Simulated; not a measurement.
# Simulated XPS, UPS and emission spectra of BaZrS3

What would valence photoemission of BaZrS3 look like, and what sets its shape? Spin–orbit coupling is left out of the bands throughout.

Calculated with an electronic-structure code; DFT, LDA, plane-wave PAW, default files, scalar-relativistic, in the first sound run; inputs show where later runs differ.

The experiments to compare with:

For BaZrS3, distorted perovskite (conventional solid-state reaction of BaS and ZrS2), “Band-Gap Control via Structural and Chemical Tuning of Transition Metal Perovskite Chalcogenides” (2018, arxiv:1804.09362) quotes earlier work: band gap (optical gap, earlier experiment) 1.85 eV [literature value cited from another group's sample].

## (1) Starting point

Symmetry: Pnma, No. 62, orthorhombic system. Conventional cell: a = 7.134 Å, b = 10.042 Å, c = 7.064 Å, α = 90.00°, β = 90.00°, γ = 90.00°. Ba has 10 S at 3.18 to 3.95 Å nearest. Nearest to Zr lie 6 S at 2.55 to 2.56 Å. Nearest to S lie 2 Zr at 2.55 to 2.56 Å and 3 Ba at 3.20 to 3.46 Å. Nearest to S lie 2 Zr at 2.55 Å and 4 Ba at 3.18 to 3.95 Å. Farther neighbours and most contacts between anions are not listed.

## (2) Self-consistent run, DOS and bands

The base run gives the projected DOS, from which the spectra are built. The DOS is taken on a denser mesh than the density.

The input, input.yaml:

```yaml
crystal:
  lattice:
    - [7.13448881, 0.0, 0.0]
    - [0.0, 10.04182376, 0.0]
    - [0.0, 0.0, 7.0635613]
  atoms:
    - { symbol: Ba, position: [0.95697275, 0.75, 0.99124992] }
    - { symbol: Ba, position: [0.54302725, 0.25, 0.49124992] }
    - { symbol: Ba, position: [0.45697275, 0.75, 0.50875008] }
    - { symbol: Ba, position: [0.04302725, 0.25, 0.00875008] }
    - { symbol: Zr, position: [0.0, 0.5, 0.5] }
    - { symbol: Zr, position: [0.5, 0.5, 0.0] }
    - { symbol: Zr, position: [0.5, 0.0, 0.0] }
    - { symbol: Zr, position: [0.0, 0.0, 0.5] }
    - { symbol: S, position: [0.21325579, 0.53182143, 0.78661805] }
    - { symbol: S, position: [0.28674421, 0.46817857, 0.28661805] }
    - { symbol: S, position: [0.71325579, 0.96817857, 0.71338195] }
    - { symbol: S, position: [0.78674421, 0.03182143, 0.21338195] }
    - { symbol: S, position: [0.78674421, 0.46817857, 0.21338195] }
    - { symbol: S, position: [0.71325579, 0.53182143, 0.71338195] }
    - { symbol: S, position: [0.28674421, 0.03182143, 0.28661805] }
    - { symbol: S, position: [0.21325579, 0.96817857, 0.78661805] }
    - { symbol: S, position: [0.00584184, 0.75, 0.43910274] }
    - { symbol: S, position: [0.49415816, 0.25, 0.93910274] }
    - { symbol: S, position: [0.50584184, 0.75, 0.06089726] }
    - { symbol: S, position: [0.99415816, 0.25, 0.56089726] }
kpoints:
  mp_grid: { grid: [4, 2, 4] }
  band_path:
    path:
      - [0.0, 0.0, 0.0]
      - [0.5, 0.0, 0.0]
      - [0.5, 0.5, 0.0]
      - [0.0, 0.5, 0.0]
      - [0.0, 0.0, 0.0]
      - [0.0, 0.0, 0.5]
      - [0.5, 0.0, 0.5]
      - [0.5, 0.5, 0.5]
      - [0.0, 0.5, 0.5]
      - [0.0, 0.0, 0.5]
    npoints: 6
scf:
  occupations: { method: fermi_dirac, width: 0.02 }
  n_extra_bands: 40
hamiltonian:
  xc: lda
  pseudopotentials: { kind: paw }
output:
  forces: true
  stress: true
  dos:
    projected:
      site_lists:
        Ba1: [0, 1, 2, 3]
        Zr5: [4, 5, 6, 7]
        S9: [8, 9, 10, 11, 12, 13, 14, 15]
        S17: [16, 17, 18, 19]
    de: 0.05
    e_range: [-36, 12]
    nscf_kmesh: { grid: [6, 4, 6] }
  fatbands: true
```

Launch:

```bash
$ dft run input.yaml --threads 4 --pin off --max-ram 8192MiB --backend cpu --events-out ev --progress --plain --runs-dir out
```

Numbers of over 12 decimals in the logs are rounded to 6 here.

Output:

```text
scf.n_extra_bands = 40 over 80 filled bands (N_el = 160.0): the run solves 120 bands
Engine: dft, aarch64-unknown-linux-gnu
Pseudopotentials: kind: paw
Pseudopotential: Ba, paw, valence charge 10, recommended cutoff 420 eV (normal), Ba.paw
Pseudopotential: Zr, paw, valence charge 12, recommended cutoff 420 eV (normal), Zr.paw
Pseudopotential: S, paw, valence charge 6, recommended cutoff 420 eV (normal), S.paw
Functional definition: SPW92
  exchange = slater_x
  correlation = pw_c
Crystal: 20 atoms, lattice volume = 506.057 Å³
Basis set: ecut = 420 eV, 9901 PW (Γ)
Bands: 120, of which v1, the nominal top of the filled ones, is band 80 counted from 1 (79 counted from 0)
Symmetry: 8 space group operations
Space group: Pnma (ITA 62), of the structure as read, at distance tolerance 8.0e-5 Å
k-points: 18 of 32
Non-local potential: Ba, projectors of the file, l = 0: 3, l = 1: 2, l = 2: 2, l = 3: 2
Non-local potential: Zr, projectors of the file, l = 0: 3, l = 1: 2, l = 2: 2, l = 3: 2
Non-local potential: S, projectors of the file, l = 0: 2, l = 1: 2, l = 2: 2
PAW form: soft (Blöchl's): semilocal exchange-correlation on the pseudo side does not see the compensation charge
PAW frozen core: Ba, regenerated for the run's functional, and the local potential with it (the file was generated under x = pbe(κ = 0.804, μ = 0.219515), c = pbe(β = 0.066725))
PAW frozen core: Zr, regenerated for the run's functional, and the local potential with it (the file was generated under x = pbe(κ = 0.804, μ = 0.219515), c = pbe(β = 0.066725))
PAW frozen core: S, regenerated for the run's functional, and the local potential with it (the file was generated under x = pbe(κ = 0.804, μ = 0.219515), c = pbe(β = 0.066725))
PAW one-centre angular grid: Ba, 194 points (default); XC on 64 Gauss nodes
PAW one-centre angular grid: Zr, 590 points (default); XC on 64 Gauss nodes
PAW one-centre angular grid: S, 110 points (default); XC on 64 Gauss nodes
Initial density: superposition of atomic densities (neutral atoms: chi_scale 0, normalization atom), corrected by the library's trained network
Initial wavefunctions: pseudopotential atomic-orbital guess
Functional: x = slater, c = lda
SCF iter   1: F=—  HF=-49900.575854 eV  |F-HF|=—  |Δ(HF+E_count)|=         —  Δρ=6.49e-3  dr2=3.24e-1  ethr=1.77e-3  ⟨swp⟩=6.2  Hψ=9855  notcnv=0  defer=324
preconditioner: auto → Resta (q_TF=auto, 2.252 Å⁻¹)  ε∞=4.2  [insulator: Δε(μ)=0.767 eV  Ē_g=10.111 eV  σ=0.020 eV  W_gap=1.00  n_scr=98 (ndim 8)  ℏωp=18.1 eV  f_vac=0.000  D(μ)=0.00/eV (n_scr^D=0)  ε∞_Penn≈4.2]
SCF iter   2: F=—  HF=-49900.524551 eV  |F-HF|=—  |Δ(HF+E_count)|=   5.13e-2  Δρ=3.59e-3  dr2=9.73e-2  ethr=2.02e-4  ⟨swp⟩=2.0  Hψ=2596  notcnv=0  defer=582
SCF iter   3: F=—  HF=-49900.503072 eV  |F-HF|=—  |Δ(HF+E_count)|=   2.15e-2  Δρ=3.98e-4  dr2=8.70e-4  ethr=6.08e-5  ⟨swp⟩=2.1  Hψ=2336  notcnv=0  defer=594
SCF iter   4: F=—  HF=-49900.502937 eV  |F-HF|=—  |Δ(HF+E_count)|=   1.35e-4  Δρ=6.87e-5  dr2=2.57e-5  ethr=5.44e-7  ⟨swp⟩=2.0  Hψ=2794  notcnv=0  defer=594
SCF iter   5: F=—  HF=-49900.503368 eV  |F-HF|=—  |Δ(HF+E_count)|=   4.31e-4  Δρ=1.79e-5  dr2=2.23e-6  ethr=1.61e-8  ⟨swp⟩=2.2  Hψ=2264  notcnv=0  defer=594
SCF iter   6: F=-49900.503368 eV  HF=-49900.503368 eV  |F-HF|=1.19e-8  |Δ(HF+E_count)|=   1.09e-7  Δρ=3.08e-6  dr2=7.32e-8  ethr=6.25e-11  ⟨swp⟩=11.7  Hψ=14536  notcnv=0
SCF 1 converged in 6 iterations: F = -49900.503368 eV  dr2 = 7.32e-8
  greatest PAW one-centre occupation: 0.997 electrons in one spin orbital (limit 2), on the Zr atom at site 6 (counted from 0), in its partial waves of l = 0
NSCF: frozen V_eff on 55 k-points
NSCF: frozen V_eff on 48 k-points
SCF converged after 6 iterations
Free energy (F): -49900.503368 eV
Harris-Foulkes:  -49900.503368 eV  (|F-HF|=1.19e-8)
Internal energy: -49900.503368 eV  (E = F + TS)
E sigma→0 (E₀):  -49900.503368 eV
Fermi energy:    7.447531 eV
--- Per-component energies (eV) ---
  E_band       = -813.538375
  E_kinetic    = 3290.432963
  E_local      = -6184.926168  (includes V_loc(G=0)·N_el)
  E_nonlocal   = 917.513068
  E_hartree    = 2039.605261
  E_xc         = -2470.394220
  E_vxc        = -2366.067587  (∫ρ·V_xc dr)
  E_paw        = -38449.163392  (= ΣΔE_a)
  E_vpaw       = -549.711775  (= ΣTr[D̂ρ^β])
  E_aug_tail   = 0.000099  (compensation charges beyond the density's cutoff)
  E_ewald      = -9048.021016
  E_core_change = 4.450036  (= ΣΔE_core)
  E_smearing   = -0.000000  (= −TS)
  E_closure    = -0.000000  (closes the sum)
  Σ components = -49900.503368   (vs F -49900.503368, Δ=0.00e0)
--- Forces (eV/Å), atoms counted from 1 ---
  atom   1  Ba    -0.10644486     0.00000000    -0.01015836
  atom   2  Ba     0.10644486     0.00000000    -0.01015836
  atom   3  Ba    -0.10644486     0.00000000     0.01015836
  atom   4  Ba     0.10644486     0.00000000     0.01015836
  atom   5  Zr     0.00000000     0.00000000     0.00000000
  atom   6  Zr    -0.00000000     0.00000000    -0.00000000
  atom   7  Zr     0.00000000     0.00000000     0.00000000
  atom   8  Zr     0.00000000     0.00000000     0.00000000
  atom   9  S     -0.01068015     0.02146840    -0.01193608
  atom  10  S      0.01068015    -0.02146840    -0.01193608
  atom  11  S     -0.01068015    -0.02146840     0.01193608
  atom  12  S      0.01068015     0.02146840     0.01193608
  atom  13  S      0.01068015    -0.02146840     0.01193608
  atom  14  S     -0.01068015     0.02146840     0.01193608
  atom  15  S      0.01068015     0.02146840    -0.01193608
  atom  16  S     -0.01068015    -0.02146840    -0.01193608
  atom  17  S      0.06528755     0.00000000    -0.01256330
  atom  18  S     -0.06528755    -0.00000000    -0.01256330
  atom  19  S      0.06528755    -0.00000000     0.01256330
  atom  20  S     -0.06528755    -0.00000000     0.01256330
  max |Σ_I F_I| component: 4.16e-17 eV/Å
--- Stress (GPa, compression-positive) ---
       -4.679073       0.000000       0.000000
        0.000000      -4.699434       0.000000
        0.000000       0.000000      -4.759614
  P = ⅓ Tr σ = -4.7127 GPa (-47.127 kbar)
--- Band table (eV; the first three rows and the last of 18) ---
  k-point 0: bands = [... 76 lower, 6.8419, 6.9250, 6.9620, 6.9886, 7.8949, 7.9860, 8.0378, 8.1576, ... 36 higher]
  k-point 1: bands = [... 76 lower, 6.7163, 6.8024, 6.8285, 6.8556, 8.2884, 8.3510, 8.4920, 8.6412, ... 36 higher]
  k-point 2: bands = [... 76 lower, 6.5139, 6.5139, 6.6977, 6.6977, 8.9808, 8.9808, 9.0826, 9.0826, ... 36 higher]
  k-point 17: bands = [... 76 lower, 6.6257, 6.6257, 6.6257, 6.6257, 9.0763, 9.0763, 9.0763, 9.0763, ... 36 higher]
```

Elapsed: 2.4 min, on 4 threads of Arm Neoverse V2, shared host; peak memory 2.4 GiB.

Numbers from this step:

- free energy: -49900.5034 eV
- Fermi energy: 7.448 eV
- symmetry operations: 8
- pressure: -4.713 GPa
- gap on the k-mesh: 0.9063 eV
- zero of energy: valence-band maximum
- share of occupied states in no projected shell: 0.0098 of the occupied states in the window
- gap on the path: 0.9063 eV
- least direct gap on the path: 0.9063 eV
- valence top on path: 0 eV

Electronic bands along the path, in eV, zero at the valence-band maximum; v1 is the highest filled band, c1 the lowest empty one:

```
  point     v4     v3     v2     v1    c1    c2    c3    c4
      Γ  -0.15  -0.06  -0.03   0.00  0.91  1.00  1.05  1.17
halfway  -0.32  -0.20  -0.14  -0.11  1.34  1.35  1.62  1.68
      X  -0.52  -0.52  -0.25  -0.25  1.95  1.95  2.10  2.10
halfway  -0.49  -0.49  -0.27  -0.27  2.02  2.02  2.14  2.14
      S  -0.34  -0.34  -0.34  -0.34  2.31  2.31  2.31  2.31
halfway  -0.35  -0.35  -0.22  -0.22  1.64  1.64  2.06  2.06
      Y  -0.26  -0.26  -0.18  -0.18  1.07  1.07  1.96  1.96
halfway  -0.23  -0.18  -0.17  -0.10  1.06  1.07  1.28  1.42
      Γ  -0.15  -0.06  -0.03   0.00  0.91  1.00  1.05  1.17
halfway  -0.27  -0.19  -0.16  -0.13  1.30  1.36  1.50  1.65
      Z  -0.47  -0.47  -0.29  -0.29  1.99  1.99  2.09  2.09
halfway  -0.59  -0.59  -0.10  -0.10  1.38  1.38  2.48  2.48
      U  -0.37  -0.37  -0.03  -0.03  1.03  1.03  2.44  2.44
halfway  -0.63  -0.63  -0.08  -0.08  1.40  1.40  2.48  2.48
      R  -0.36  -0.36  -0.36  -0.36  2.09  2.09  2.09  2.09
halfway  -0.42  -0.42  -0.29  -0.29  2.11  2.11  2.16  2.16
      T  -0.36  -0.36  -0.30  -0.30  2.26  2.26  2.27  2.27
halfway  -0.44  -0.44  -0.29  -0.29  2.07  2.07  2.13  2.13
      Z  -0.47  -0.47  -0.29  -0.29  1.99  1.99  2.09  2.09
```

Of the projections kept (Ba s, Ba p, Zr s, Zr d, S s, S p, not projected), the largest for each band there; the rest of the weight can lie on other orbitals:

```
point        v4        v3        v2        v1         c1         c2         c3         c4
    Γ  S p 0.89  S p 0.97  S p 0.98  S p 0.98  Zr d 0.92  Zr d 0.86  Zr d 0.87  Zr d 0.93
    X  S p 0.92  S p 0.92  S p 0.92  S p 0.92  Zr d 0.70  Zr d 0.70  Zr d 0.73  Zr d 0.73
    S  S p 0.94  S p 0.94  S p 0.94  S p 0.94  Zr d 0.70  Zr d 0.70  Zr d 0.70  Zr d 0.70
    Y  S p 0.94  S p 0.94  S p 0.93  S p 0.93  Zr d 0.92  Zr d 0.92  Zr d 0.69  Zr d 0.69
    Γ  S p 0.89  S p 0.97  S p 0.98  S p 0.98  Zr d 0.92  Zr d 0.86  Zr d 0.87  Zr d 0.93
    Z  S p 0.92  S p 0.92  S p 0.93  S p 0.93  Zr d 0.71  Zr d 0.71  Zr d 0.71  Zr d 0.71
```

The DOS has structure finer than the step of the table below, so its rows give means over 1 eV, whole bins alone (the curve runs from -28.4 to 5.84 eV). Peaks (eV: height): total -26.9: 240, -26.5: 80, -11.7: 53.3, -2.5: 40.2; S 3p -3.1: 18.0, -2.5: 32.7, -0.5: 24.4, -0.3: 22.3; Ba 5p -11.7: 48.0, -10.7: 11.5; S 3s -12.3: 9.31, -11.0: 25.1, -10.7: 21.8; Zr 4d -3.1: 7.76, 2.7: 16.1, 3.0: 12.5, 3.9: 8.14.

* holds the states left over by the projection beside any projected weight of its own, shared among the starred shells. The DOS by E, zero at the valence-band maximum; means over each step; 7 of 12 lines; values in states/eV/cell:

```
E (eV)  total     S 3p   Ba 5p     S 3s    Zr 4d    Zr 5s    Ba 6s
   -27   26.5    0.377  1.2e-4    0.116  0.00909   0.0163   0.0278
   -26   5.46   0.0540       0  0.00228   0.0122   0.0225   0.0135
   -25      0        0       0        0        0        0        0
   -24      0        0       0        0        0        0        0
   -23      0        0       0        0        0        0        0
   -22      0        0       0        0        0        0        0
   -21      0        0       0        0        0        0        0
   -20      0        0       0        0        0        0        0
   -19      0        0       0        0        0        0        0
   -18      0        0       0        0        0        0        0
   -17      0        0       0        0        0        0        0
   -16      0        0       0        0        0        0        0
   -15      0        0       0        0        0        0        0
   -14      0        0       0        0        0        0        0
   -13  0.205  0.00194  0.0937   0.0734  0.00528   0.0282  0.00216
   -12   23.8    0.444    16.9     4.92    0.338    0.735    0.321
   -11   21.4    0.124    5.62     13.6     1.16    0.499    0.329
   -10   2.60   0.0109   0.775     1.69   0.0618   0.0166   0.0172
    -9      0        0       0        0        0        0        0
    -8      0        0       0        0        0        0        0
    -7      0        0       0        0        0        0        0
    -6      0        0       0        0        0        0        0
    -5      0        0       0        0        0        0        0
    -4   5.72     4.01       0   0.0842    0.746    0.757   0.0610
    -3   20.8     14.9       0    0.161     4.55    0.187    0.459
    -2   18.1     14.1       0    0.159     2.91   0.0561    0.138
    -1   18.6     16.3       0    0.191     1.21   0.0411    0.140
     0   8.84     8.21       0   0.0387    0.236   0.0133   0.0362
     1   1.60    0.184       0  0.00220     1.31  0.00109  0.00290
     2   9.43     1.73       0   0.0694     6.78   0.0256   0.0798
     3   13.0     2.48       0    0.189     8.73   0.0510    0.257
     4   10.4     1.07       0    0.726     3.90   0.0867    0.294
     5   21.1     1.34       0    0.637     2.60    0.322     1.30
```

Sums over each group's atoms; a table of it gives point samples, which can step over narrow peaks. Table of DOS of the group by E, zero at the valence-band maximum; 7 of 11 lines; values in states/eV:

```
E (eV)  S9: S 3p  Ba1: Ba 5p  S17: S 3p  S9: S 3s  Zr5: Zr 4d  S17: S 3s  Zr5: Zr 5s
   -28         0           0          0         0           0          0           0
   -27     0.657      5.5e-4      0.339     0.214     0.00969      0.112      0.0167
   -26         0           0          0         0           0          0           0
   -25         0           0          0         0           0          0           0
   -24         0           0          0         0           0          0           0
   -23         0           0          0         0           0          0           0
   -22         0           0          0         0           0          0           0
   -21         0           0          0         0           0          0           0
   -20         0           0          0         0           0          0           0
   -19         0           0          0         0           0          0           0
   -18         0           0          0         0           0          0           0
   -17         0           0          0         0           0          0           0
   -16         0           0          0         0           0          0           0
   -15         0           0          0         0           0          0           0
   -14         0           0          0         0           0          0           0
   -13         0           0          0         0           0          0           0
   -12     0.356        20.4      0.182      3.71       0.387       2.20       0.369
   -11     0.112        7.33     0.0588      13.1        2.10       5.76       0.723
   -10         0           0          0         0           0          0           0
    -9         0           0          0         0           0          0           0
    -8         0           0          0         0           0          0           0
    -7         0           0          0         0           0          0           0
    -6         0           0          0         0           0          0           0
    -5         0           0          0         0           0          0           0
    -4      2.60           0       1.44    0.0669       0.512     0.0342       0.966
    -3      10.0           0       4.65     0.114        5.87     0.0497       0.115
    -2      6.44           0       3.27    0.0788        2.60     0.0371      0.0476
    -1      11.1           0       5.91     0.128        1.24     0.0589      0.0320
     0      3.19           0       1.84   0.00907      0.0759    0.00531      0.0139
     1    0.0346           0     0.0129    3.1e-4       0.591     7.2e-5      2.4e-4
     2      1.01           0      0.545    0.0243        5.98     0.0104      0.0183
     3      2.17           0       1.07     0.107        10.7     0.0740      0.0456
     4      1.05           0      0.525     0.728        6.18      0.374      0.0913
     5      1.01           0      0.515     0.440        2.85      0.257       0.372
```

This run's widths, added to any smearing of the DOS itself: Gaussian 0.45 eV, Lorentzian 0.05 eV plus 0.05 an eV of depth. Intensity against binding energy, zero at the valence-band maximum; values in % of the maximum within 13 eV:

```
binding energy (eV)  21.2 eV  150 eV  1486.7 eV  9251.7 eV
                 -1    0.792    1.08      0.582      0.274
                  0     19.6    31.6       9.74       1.61
                  1     54.3    74.7       24.6       4.03
                  2     62.4    61.4       23.4       3.70
                  3     89.1    75.6       31.0       5.16
                  4     19.1    21.2       8.79       2.87
                  5     1.54    1.94       1.37      0.815
                  6    0.620    1.15       1.27      0.971
                  7    0.347    1.15       1.65       1.38
                  8    0.224    1.62       2.62       2.26
                  9    0.157    3.30       5.50       4.76
                 10        -    16.2       25.7       21.6
                 11        -    56.7       90.7       76.7
                 12        -    40.8       93.7       93.5
                 13        -    8.26       17.4       16.8
                 14        -    2.39       4.96       4.69
                 15        -    1.27       2.66       2.46
                 16        -   0.868       1.87       1.70
                 17        -   0.695       1.58       1.40
                 18        -   0.630       1.51       1.32
                 19        -   0.634       1.61       1.39
                 20        -   0.703       1.87       1.61
                 21        -   0.854       2.37       2.03
                 22        -    1.15       3.27       2.81
                 23        -    1.72       5.02       4.34
                 24        -    3.04       8.94       7.87
                 25        -    6.92       20.4       18.6
                 26        -    23.5       69.0       64.7
                 27        -    40.4        123       94.6
                 28        -    12.2       37.5       28.1
```

(Part 1 of 3 ends here.)

[Logs are printed without paths, hosts, clocks, repeated set-up lines and the standing remarks that a program may print on its own settings, such as how far it seeks lower states.]

[Hosts, paths, dates, database ids (printed as entryN), source tags and the programs' standing remarks are cut or masked in the printed files.]

[Maps of the electrostatic potential energy from the program leave out the sawtooth potential of an applied field or a dipole correction, so their vacuum need not be flat; work functions include it.]

[Peak lists hold at most the 14 tallest peaks of each spectrum; further lines can be left out.]
